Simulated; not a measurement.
**Quasiparticle gap of HfS2 (layers cut from the bulk crystal)**

Aim: the quasiparticle gap of HfS2 (layers cut from the bulk crystal), starting from PBE.

Method: PBE, then G0W0 on it, plane waves, PAW.

**1. The starting structure**

The cell holds 9 atoms: 6 S and 3 Hf. Cell: a = 3.640 Å, b = 3.640 Å, c = 57.100 Å, α = 90.0°, β = 90.0°, γ = 120.0°. It derives from HfS2. Regions: layer 1, 3 atoms (2 S and 1 Hf); layer 2, 3 atoms (2 S and 1 Hf); layer 3, 3 atoms (2 S and 1 Hf). Vacuum lies along c.

The start is a generated structure, not a measured one. At the settings of the band run the largest force is still 0.09 eV/Å. Spin-orbit coupling is left out unless a step names it. The Coulomb interaction is cut off across the vacuum.

**2. Relaxation**

Gaps follow bond lengths, so the structure is brought to rest first.

This step: DFT, PBE-D3(BJ), plane waves, PAW; PAW set soft_1.

The input, input.yaml:

```yaml
crystal:
  lattice:
    - [3.63966418, 0.0, 0.0]
    - [-1.81983209, 3.1520416411, 0.0]
    - [0.0, 0.0, 57.1]
  atoms:
    - { symbol: S, position: [0.33333333, 0.66666666, 0.368914785] }
    - { symbol: Hf, position: [0.0, 0.0, 0.3939481202] }
    - { symbol: S, position: [0.66666667, 0.33333334, 0.4189814475] }
    - { symbol: S, position: [0.33333333, 0.66666666, 0.4749666727] }
    - { symbol: Hf, position: [0.0, 0.0, 0.5] }
    - { symbol: S, position: [0.66666667, 0.33333334, 0.5250333273] }
    - { symbol: S, position: [0.33333333, 0.66666666, 0.5810185525] }
    - { symbol: Hf, position: [0.0, 0.0, 0.6060518798] }
    - { symbol: S, position: [0.66666667, 0.33333334, 0.631085215] }
  periodic: [true, true, false]
kpoints:
  mp_grid: { grid: [6, 6, 1] }
hamiltonian:
  xc: pbe
  dispersion: d3bj
  pseudopotentials: { kind: paw, paw: { folder: soft_1 } }
scf:
  occupations: { method: fermi_dirac, width: 0.02 }
relax:
  f_tol: 0.01
  max_steps: 100
  cell: {}
```

Launch:

```
dft run input.yaml --threads 4 --pin off --max-ram 17510MiB --backend cpu --events-out ev --progress --plain --runs-dir out
```

Numbers of over 12 decimals in the logs are rounded to 6 here.

Output:

```text
Engine: dft, aarch64-unknown-linux-gnu
Pseudopotentials: kind: paw
Pseudopotential: S, paw, valence charge 6, recommended cutoff 420 eV (normal), soft_1/S.paw
Pseudopotential: Hf, paw, valence charge 26, recommended cutoff 420 eV (normal), soft_1/Hf.paw
Functional definition: PBE
  parameter kappa = 0.804
  parameter beta = 0.066725
  exchange = pbe_x(kappa = kappa, mu = beta*pi^2/3)
  correlation = pbe_c(beta = beta)
Crystal: 9 atoms, lattice volume = 655.073 Å³
Basis set: ecut = 420 eV, 12635 PW (Γ), exchange–correlation on 50×50×768 points (8 copies of the dense FFT grid, shifted against one another)
Bands: 69, of which v1, the nominal top of the filled ones, is band 57 counted from 1 (56 counted from 0)
Symmetry: 12 space group operations
Space group: P-3m1 (ITA 164), of the structure as read, at distance tolerance 8.7e-5 Å
k-points: 7 of 36
Non-local potential: S, projectors of the file, l = 0: 2, l = 1: 2, l = 2: 1
Non-local potential: Hf, projectors of the file, l = 0: 3, l = 1: 2, l = 2: 2, l = 3: 3
PAW form: soft (Blöchl's): semilocal exchange-correlation on the pseudo side does not see the compensation charge
PAW one-centre angular grid: S, 110 points (default); XC on 64 Gauss nodes
PAW one-centre angular grid: Hf, 590 points (default); XC on 64 Gauss nodes
Initial density: superposition of atomic densities (neutral atoms: chi_scale 0, normalization atom)
Initial wavefunctions: pseudopotential atomic-orbital guess
Functional: x = pbe(κ = 0.804, μ = 0.219515), c = pbe(β = 0.066725)
SCF iter   1: F=—  HF=-52598.326602 eV  |F-HF|=—  |Δ(HF+E_count)|=         —  Δρ=2.96e-2  dr2=9.20e0  ethr=3.10e-3  ⟨swp⟩=14.4  Hψ=3195  notcnv=0  defer=1
preconditioner: auto → Resta (q_TF=auto, 2.039 Å⁻¹)  ε∞=2.4  [insulator: Δε(μ)=2.227 eV  Ē_g=11.550 eV  σ=0.020 eV  W_gap=1.00  n_scr=78 (ndim 8)  ℏωp=13.8 eV  f_vac=0.677  D(μ)=0.00/eV (n_scr^D=0)  ε∞_Penn≈2.4  vacuum switching on, ρ_ref=9.7e-3 e/Å³]
SCF iter   2: F=—  HF=-52595.786737 eV  |F-HF|=—  |Δ(HF+E_count)|=    2.54e0  Δρ=1.14e-2  dr2=9.25e-1  ethr=3.10e-3  ⟨swp⟩=4.6  Hψ=1256  notcnv=0  defer=24
SCF iter   3: F=—  HF=-52595.632190 eV  |F-HF|=—  |Δ(HF+E_count)|=   1.55e-1  Δρ=5.74e-3  dr2=1.79e-1  ethr=8.11e-4  ⟨swp⟩=3.7  Hψ=1123  notcnv=0  defer=24
SCF iter   4: F=—  HF=-52595.629232 eV  |F-HF|=—  |Δ(HF+E_count)|=   2.96e-3  Δρ=2.36e-3  dr2=2.12e-2  ethr=1.57e-4  ⟨swp⟩=3.9  Hψ=1121  notcnv=0  defer=24
SCF iter   5: F=—  HF=-52595.634354 eV  |F-HF|=—  |Δ(HF+E_count)|=   5.12e-3  Δρ=4.28e-4  dr2=2.23e-3  ethr=1.86e-5  ⟨swp⟩=2.9  Hψ=1073  notcnv=0  defer=24
SCF iter   6: F=—  HF=-52595.634340 eV  |F-HF|=—  |Δ(HF+E_count)|=   1.41e-5  Δρ=2.09e-4  dr2=1.46e-3  ethr=1.96e-6  ⟨swp⟩=3.0  Hψ=1115  notcnv=0  defer=24
SCF iter   7: F=—  HF=-52595.634216 eV  |F-HF|=—  |Δ(HF+E_count)|=   1.24e-4  Δρ=1.08e-4  dr2=7.67e-5  ethr=1.28e-6  ⟨swp⟩=2.9  Hψ=717  notcnv=0  defer=24
SCF iter   8: F=—  HF=-52595.634517 eV  |F-HF|=—  |Δ(HF+E_count)|=   3.00e-4  Δρ=3.50e-5  dr2=6.40e-6  ethr=6.73e-8  ⟨swp⟩=3.0  Hψ=1079  notcnv=0  defer=24
SCF iter   9: F=—  HF=-52595.634522 eV  |F-HF|=—  |Δ(HF+E_count)|=   5.33e-6  Δρ=1.18e-5  dr2=7.47e-7  ethr=5.62e-9  ⟨swp⟩=3.0  Hψ=1044  notcnv=0  defer=24
SCF iter  10: F=—  HF=-52595.634523 eV  |F-HF|=—  |Δ(HF+E_count)|=   1.07e-6  Δρ=3.68e-6  dr2=1.03e-7  ethr=8.77e-11  ⟨swp⟩=8.0  Hψ=2675  notcnv=0
SCF iter  11: F=-52595.634523 eV  HF=-52595.634523 eV  |F-HF|=5.93e-8  |Δ(HF+E_count)|=   6.59e-9  Δρ=1.76e-6  dr2=3.12e-8  ethr=8.77e-11  ⟨swp⟩=6.0  Hψ=2187  notcnv=0
SCF 1 converged in 11 iterations: F = -52595.634523 eV  dr2 = 3.12e-8
  greatest PAW one-centre occupation: 0.999 electrons in one spin orbital (limit 2), on the Hf atom at site 7 (counted from 0), in its partial waves of l = 0
relax step   1: F+E_penalty+E_count = -52595.63452303 eV  Δ(F+E_penalty+E_count) = +0.000e0 eV  max|allowed force component| = 2.326e-1 eV/Å  Δτ_max = 0.0000 Å  P = -0.790 N/m  Ω = 655.073 Å³  fix = [c, alpha, beta]  reactions: c -0.000 N/m  (11 SCF iters, dr2 threshold 1.00e-7 eV, accepted)
[...]
relax step   2: F+E_penalty+E_count = -52595.64004894 eV  Δ(F+E_penalty+E_count) = -5.526e-3 eV  max|allowed force component| = 3.846e-1 eV/Å  Δτ_max = 0.1912 Å  P = -0.363 N/m  Ω = 637.019 Å³  energy of the carried Pulay correction = +1.182e-3 eV  fix = [c, alpha, beta]  reactions: c -0.000 N/m  (8 SCF iters, dr2 threshold 9.00e-7 eV, accepted)
[...]
relax step   3: F+E_penalty+E_count = -52595.68891836 eV  Δ(F+E_penalty+E_count) = -4.887e-2 eV  max|allowed force component| = 4.820e-2 eV/Å  Δτ_max = 0.1773 Å  P = -0.324 N/m  Ω = 646.492 Å³  energy of the carried Pulay correction = +5.577e-4 eV  fix = [c, alpha, beta]  reactions: c -0.000 N/m  (8 SCF iters, dr2 threshold 9.00e-7 eV, accepted)
[...]
relax step   4: F+E_penalty+E_count = -52595.68935592 eV  Δ(F+E_penalty+E_count) = -4.376e-4 eV  max|allowed force component| = 6.769e-3 eV/Å  Δτ_max = 0.0219 Å  P = -0.042 N/m  Ω = 646.114 Å³  energy of the carried Pulay correction = +5.824e-4 eV  fix = [c, alpha, beta]  reactions: c -0.000 N/m  (7 SCF iters, dr2 threshold 1.45e-7 eV, accepted)
[...]
relax step   5: F+E_penalty+E_count = -52595.68882082 eV  Δ(F+E_penalty+E_count) = +5.351e-4 eV  max|allowed force component| = 6.707e-3 eV/Å  Δτ_max = 0.0000 Å  P = -0.047 N/m  Ω = 646.114 Å³  fix = [c, alpha, beta]  reactions: c -0.000 N/m  stress off target by 4.70e-2 N/m on what of the cell is left free  SCF on the basis re-selected at this cell (its energy is not comparable with the rows above)  (8 SCF iters)
basis re-selected at this cell: Δ(F+E_penalty+E_count) = +5.351e-4 eV, ΔP = -0.005 N/m vs the last step (what re-selecting the basis moved, of the pressure what is left beyond the Pulay correction that the steps carried, after the strain that the cell walked since its last selection, with what the two solves' SCF thresholds leave and, on support functions, any second-order correction that the steps lacked; it is no m [...]
SCF converged after 8 iterations
Free energy (F): -52595.688821 eV
Harris-Foulkes:  -52595.688821 eV  (|F-HF|=5.38e-10)
Internal energy: -52595.688821 eV  (E = F + TS)
E sigma→0 (E₀):  -52595.688821 eV
Fermi energy:    -5.764035 eV
--- Per-component energies (eV) ---
  E_band       = -2371.298834
  E_kinetic    = 1849.888955
  E_local      = -935178.837303  (includes V_loc(G=0)·N_el)
  E_nonlocal   = 390.279708
  E_hartree    = 466031.808027
  E_xc         = -1332.263151
  E_vxc        = -1259.446209  (∫ρ·V_xc dr)
  E_paw        = -26744.581888  (= ΣΔE_a)
  E_vpaw       = -236.799141  (= ΣTr[D̂ρ^β])
  E_aug_tail   = 0.000244  (compensation charges beyond the density's cutoff)
  E_ewald      = 442390.718939
  E_disp       = -2.702352  (pairwise vdW)
  E_smearing   = -0.000000  (= −TS)
  E_closure    = -0.000000  (closes the sum)
  Σ components = -52595.688821   (vs F -52595.688821, Δ=0.00e0)
--- Forces (eV/Å), atoms counted from 1 ---
  atom   1  S      0.00000000     0.00000000    -0.00066958
  atom   2  Hf     0.00000000    -0.00000000     0.00361738
  atom   3  S      0.00000000    -0.00000000    -0.00548949
  atom   4  S      0.00000000     0.00000000     0.00670661
  atom   5  Hf     0.00000000     0.00000000     0.00000000
  atom   6  S      0.00000000    -0.00000000    -0.00670661
  atom   7  S      0.00000000     0.00000000     0.00548949
  atom   8  Hf     0.00000000     0.00000000    -0.00361738
  atom   9  S      0.00000000    -0.00000000     0.00066958
  max |Σ_I F_I| component: 5.42e-19 eV/Å
--- 2D stress c σ (N/m, compression-positive) ---
       -0.046993      -0.000000       0.000000
        0.000000      -0.046993      -0.000000
        0.000000      -0.000000      -0.000000
  P = ½ c Tr σ = -0.0470 N/m
--- Relaxed structure (4 steps of the walk, 4 accepted, 1 SCFs on fresh bases) ---
  F+E_penalty+E_count = -52595.68882082 eV   max|allowed force component| = 6.707e-3 eV/Å   (the final SCF, on the basis selected at the relaxed cell)
  cell:  # Å, volume = 646.1141 Å³
    - [3.614692, 0.0, 0]
    - [-1.807346, 3.130415, 0]
    - [0, 0, 57.1]
  atoms:
    - { symbol: S, position: [0.333333, 0.666667, 0.373449] }
    - { symbol: Hf, position: [1.6741708534199805e-18, 3.3483417068399617e-18, 0.398943] }
    - { symbol: S, position: [0.666667, 0.333333, 0.424391] }
    - { symbol: S, position: [0.333333, 0.666667, 0.474564] }
    - { symbol: Hf, position: [0, 0, 0.5] }
    - { symbol: S, position: [0.666667, 0.333333, 0.525436] }
    - { symbol: S, position: [0.333333, 0.666667, 0.575609] }
    - { symbol: Hf, position: [-1.6741708534199807e-18, -3.3483417068399613e-18, 0.601057] }
    - { symbol: S, position: [0.666667, 0.333333, 0.626551] }
```

The job ended after 22 s (4 threads of Arm Neoverse V2, shared host; peak memory 1.3 GiB; 86 s of CPU time).

The steps of the relaxation:

| step | energy less that of the first step (eV) | largest force component (eV/Å) | volume (Å³) |
| --- | --- | --- | --- |
| 1 | 0.0000 | 0.2326 | 655.07 |
| 2 | -0.0055 | 0.3846 | 637.02 |
| 3 | -0.0544 | 0.0482 | 646.49 |
| 4 | -0.0548 | 0.0068 | 646.11 |
| 5* | -0.0543 | 0.0067 | 646.11 |

Relaxation steps marked * repeat the geometry before them on a plane-wave basis chosen anew for their cell, so energy and pressure can jump there.

The run keeps the 12 symmetry operations that it works with, so distortions that break them were not tested.

| cell as run | before | after | change |
| --- | --- | --- | --- |
| a (Å) | 3.640 | 3.615 | -0.7 % |
| b (Å) | 3.640 | 3.615 | -0.7 % |

The atoms that moved most (Å, along periodic axes as changes of fractional coordinates times the final cell, across vacuum about the mean position):

| atom | dx | dy | dz | length |
| --- | --- | --- | --- | --- |
| S7 | 0.000 | 0.000 | -0.309 | 0.309 |
| S3 | 0.000 | 0.000 | 0.309 | 0.309 |
| Hf2 | 0.000 | 0.000 | 0.285 | 0.285 |
| Hf8 | 0.000 | 0.000 | -0.285 | 0.285 |
| S1 | 0.000 | 0.000 | 0.259 | 0.259 |
| S9 | 0.000 | 0.000 | -0.259 | 0.259 |
| S4 | 0.000 | 0.000 | -0.023 | 0.023 |
| S6 | 0.000 | 0.000 | 0.023 | 0.023 |

Final coordinates:

```cif
data_structure
_symmetry_space_group_name_H-M 'P 1'
_symmetry_Int_Tables_number 1
_cell_length_a 3.6147
_cell_length_b 3.6147
_cell_length_c 57.1000
_cell_angle_alpha 90.000
_cell_angle_beta 90.000
_cell_angle_gamma 120.000
_cell_volume 646.11
loop_
_atom_site_label
_atom_site_type_symbol
_atom_site_fract_x
_atom_site_fract_y
_atom_site_fract_z
_atom_site_occupancy
S1 S 0.33333 0.66667 0.37345 1
Hf2 Hf 0.00000 0.00000 0.39894 1
S3 S 0.66667 0.33333 0.42439 1
S4 S 0.33333 0.66667 0.47456 1
Hf5 Hf 0.00000 0.00000 0.50000 1
S6 S 0.66667 0.33333 0.52544 1
S7 S 0.33333 0.66667 0.57561 1
Hf8 Hf 0.00000 0.00000 0.60106 1
S9 S 0.66667 0.33333 0.62655 1
```

**3. Bands along the symmetry lines**

Levels along a band path, at the cheap level, show where the edges lie and whether the meshes to come will hold them.

This step: DFT, PBE, plane waves, PAW; PAW set soft_1.

The cell differs from the one that the last finished run ended in (c 57.100 → 52.100 Å).

The input, input.yaml:

```yaml
crystal:
  lattice:
    - [3.6146916318, 0.0, 0.0]
    - [-1.8073458159, 3.13041478, 0.0]
    - [0.0, 0.0, 52.1]
  atoms:
    - { symbol: S, position: [0.3333333333, 0.6666666667, 0.3613038786] }
    - { symbol: Hf, position: [0.0, 0.0, 0.3892442734] }
    - { symbol: S, position: [0.6666666667, 0.3333333333, 0.4171351214] }
    - { symbol: S, position: [0.3333333333, 0.6666666667, 0.4721230365] }
    - { symbol: Hf, position: [0.0, 0.0, 0.5] }
    - { symbol: S, position: [0.6666666667, 0.3333333333, 0.5278769635] }
    - { symbol: S, position: [0.3333333333, 0.6666666667, 0.5828648786] }
    - { symbol: Hf, position: [0.0, 0.0, 0.6107557266] }
    - { symbol: S, position: [0.6666666667, 0.3333333333, 0.6386961214] }
  periodic: [true, true, false]
kpoints:
  mp_grid: { grid: [6, 6, 1] }
  band_path:
    path:
      - [0, 0, 0]
      - [0.5, 0, 0]
      - [0.3333333333333, 0.3333333333333, 0]
      - [0, 0, 0]
    npoints: 10
hamiltonian:
  xc: pbe
  pseudopotentials: { kind: paw, paw: { folder: soft_1 } }
scf:
  occupations: { method: fermi_dirac, width: 0.02 }
  n_extra_bands: 7
output:
  eigenvalues: true
  forces: true
  stress: true
  write_density: true
  write_potential: true
  elf: true
  volumetric_format: npy
```

Output:

```text
[...]
Crystal: 9 atoms, lattice volume = 589.537 Å³
Basis set: ecut = 420 eV, 11407 PW (Γ), exchange–correlation on 50×50×720 points (8 copies of the dense FFT grid, shifted against one another)
Bands: 64, of which v1, the nominal top of the filled ones, is band 57 counted from 1 (56 counted from 0)
Symmetry: 12 space group operations
[...]
k-points: 7 of 36
[...]
SCF iter   1: F=—  HF=-52595.594136 eV  |F-HF|=—  |Δ(HF+E_count)|=         —  Δρ=3.08e-2  dr2=8.93e0  ethr=3.10e-3  ⟨swp⟩=13.9  Hψ=2912  notcnv=0
[...]
SCF iter  11: F=-52592.986472 eV  HF=-52592.986472 eV  |F-HF|=3.49e-10  |Δ(HF+E_count)|=   6.57e-9  Δρ=2.00e-6  dr2=3.31e-8  ethr=8.77e-11  ⟨swp⟩=29.1  Hψ=5949  notcnv=0
SCF 1 converged in 11 iterations: F = -52592.986472 eV  dr2 = 3.31e-8
  Residual-converged pass: ⟨swp⟩=1.0  Hψ=476  notcnv=0  max |occ|·‖R‖ = 7.0e-9 eV (tolerance 1.0e-8 eV)  dr2=3.31e-8  dr2_onsite=1.90e-8  max |Δocc| = 8.1e-22
[...]
NSCF: frozen V_eff on 31 k-points
SCF converged after 11 iterations
Free energy (F): -52592.986472 eV
[...]
Internal energy: -52592.986472 eV  (E = F + TS)
E sigma→0 (E₀):  -52592.986472 eV
Fermi energy:    -5.764107 eV
[...]
--- Forces (eV/Å), atoms counted from 1 ---
  atom   1  S     -0.00000000     0.00000000    -0.08819859
  atom   2  Hf     0.00000000    -0.00000000    -0.07510340
  atom   3  S      0.00000000    -0.00000000    -0.03573045
  atom   4  S      0.00000000     0.00000000     0.02064345
  atom   5  Hf     0.00000000     0.00000000     0.00000000
  atom   6  S     -0.00000000    -0.00000000    -0.02064345
  atom   7  S     -0.00000000     0.00000000     0.03573045
  atom   8  Hf     0.00000000     0.00000000     0.07510340
  atom   9  S      0.00000000    -0.00000000     0.08819859
  max |Σ_I F_I| component: 1.39e-17 eV/Å
--- 2D stress c σ (N/m, compression-positive) ---
        4.064345       0.000000       0.000000
        0.000000       4.064345       0.000000
        0.000000       0.000000       0.000000
  P = ½ c Tr σ = 4.0643 N/m
--- Band table (eV; the first three rows and the last of 7) ---
  k-point 0: bands = [... 53 lower, -6.3602, -6.3602, -6.3122, -6.3122, -4.3223, -4.3223, -4.2940, -4.2940, ... 3 higher]
  k-point 1: bands = [... 53 lower, -6.9481, -6.8783, -6.8000, -6.4286, -4.4611, -4.4343, -4.4246, -3.5346, ... 3 higher]
  k-point 2: bands = [... 53 lower, -7.4012, -7.3172, -7.2807, -6.9501, -5.0065, -4.9528, -4.9114, -2.6390, ... 3 higher]
  k-point 6: bands = [... 53 lower, -8.1801, -8.1167, -8.1167, -7.9646, -3.6193, -3.5291, -3.4625, -2.9006, ... 3 higher]
```

It took 13 s on 4 threads; peak memory 1.4 GiB; 51 s of CPU time.

This step gave:

```yaml
filled_bands: 57
gap: 1.103 eV
valence_top_at: Γ
conduction_bottom_at: M
least_direct_gap: 1.913 eV
cell_height: 52.10 Å
thickness_between_outer_atoms: 14.45 Å
ionisation_potential_top_face: 6.312 eV
electron_affinity_top_face: 5.209 eV
```

The gap is indirect, with the least direct gap 0.81 eV higher.

Electronic bands along the path, in eV, zero at the top of the highest nominally filled band:

| point | band 54 | band 55 | band 56 | band 57 | band 58 | band 59 | band 60 | band 61 |
| --- | --- | --- | --- | --- | --- | --- | --- | --- |
| Γ | -0.05 | -0.05 | 0.00 | 0.00 | 1.99 | 1.99 | 2.02 | 2.02 |
| halfway | -0.87 | -0.85 | -0.61 | -0.34 | 1.57 | 1.59 | 1.62 | 3.27 |
| M | -1.23 | -1.10 | -1.00 | -0.93 | 1.10 | 1.17 | 1.21 | 4.12 |
| halfway | -1.82 | -1.60 | -1.42 | -1.22 | 1.91 | 2.03 | 2.12 | 3.85 |
| K | -1.87 | -1.80 | -1.80 | -1.65 | 2.69 | 2.78 | 2.85 | 3.41 |
| halfway | -1.62 | -0.75 | -0.64 | -0.57 | 2.24 | 2.33 | 2.41 | 2.51 |
| Γ | -0.05 | -0.05 | 0.00 | 0.00 | 1.99 | 1.99 | 2.02 | 2.02 |

ELF in the ca plane at fractional y = 0.000, with atoms of Hf within 0.2 Å of it. It is the smooth field of the valence electrons, not physical close to the nuclei.

Ten even steps from '0' (0.00) to '9' (0.85), each cell a mean:
```
00000000000000000001016999610000000102799940
00000000000000000123323676323310002331477522
00000000000000001357763111367741025775211247
00000000000000013688986313689861037898522479
00000000000000013689987424789972037998632589
00000000000000012578885212588861026887411268
00000000000000000245642343246530014553234324
00000000000000000012114898411110001211699731
00000000000000000000016999610000000002899950
```
Columns run along c (16.0 Å, from fractional 0.22 to 0.53 of the cell), rows up along a (3.6 Å). Atoms in or near the plane, at fractional coordinates: Hf at (0.39, 0.00), Hf at (0.50, 0.00).

Electrostatic potential energy in the ca plane at fractional y = 0.000, with atoms of Hf within 0.2 Å of it. With pseudopotentials it is smooth inside the atoms' cores, unlike the true potential.

Ten even steps from '0' (-39 eV) to '9' (0 eV), each cell a mean:
```
99999999999999999999861010168999999974001027
99999999999999999999874101478999999986310257
99999999999999999999887656788999999988765678
99999999999999999998888888888899999888888888
99999999999999999998888888888899999888888888
99999999999999999998888777888899999888877788
99999999999999999999886434688999999987533478
99999999999999999999862000368999999985100047
99999999999999999999850130058999999974023026
```
Columns run along c (16.0 Å, from fractional 0.22 to 0.53 of the cell; values clipped at the 3rd and 97th percentile), rows up along a (3.6 Å). Atoms in or near the plane, at fractional coordinates: Hf at (0.39, 0.00), Hf at (0.50, 0.00).

(Part 1 of 2 ends here.)

[Paths, hosts, dates, memory and timing lines, banners, echoed tables and standing remarks are left out of the program output.]

[Logs are printed without paths, hosts, clocks, repeated set-up lines and the standing remarks that a program may print on its own settings, such as how far it seeks lower states.]

[Runs of the session that timed out or met a known fault of the program may be left out.]

[Cells called generated may have been cut or substituted from an entry of the Crystallography Open Database or the Materials Project.]

[Hosts, paths, dates, database ids (printed as entryN), source tags and the programs' standing remarks are cut or masked in the printed files.]
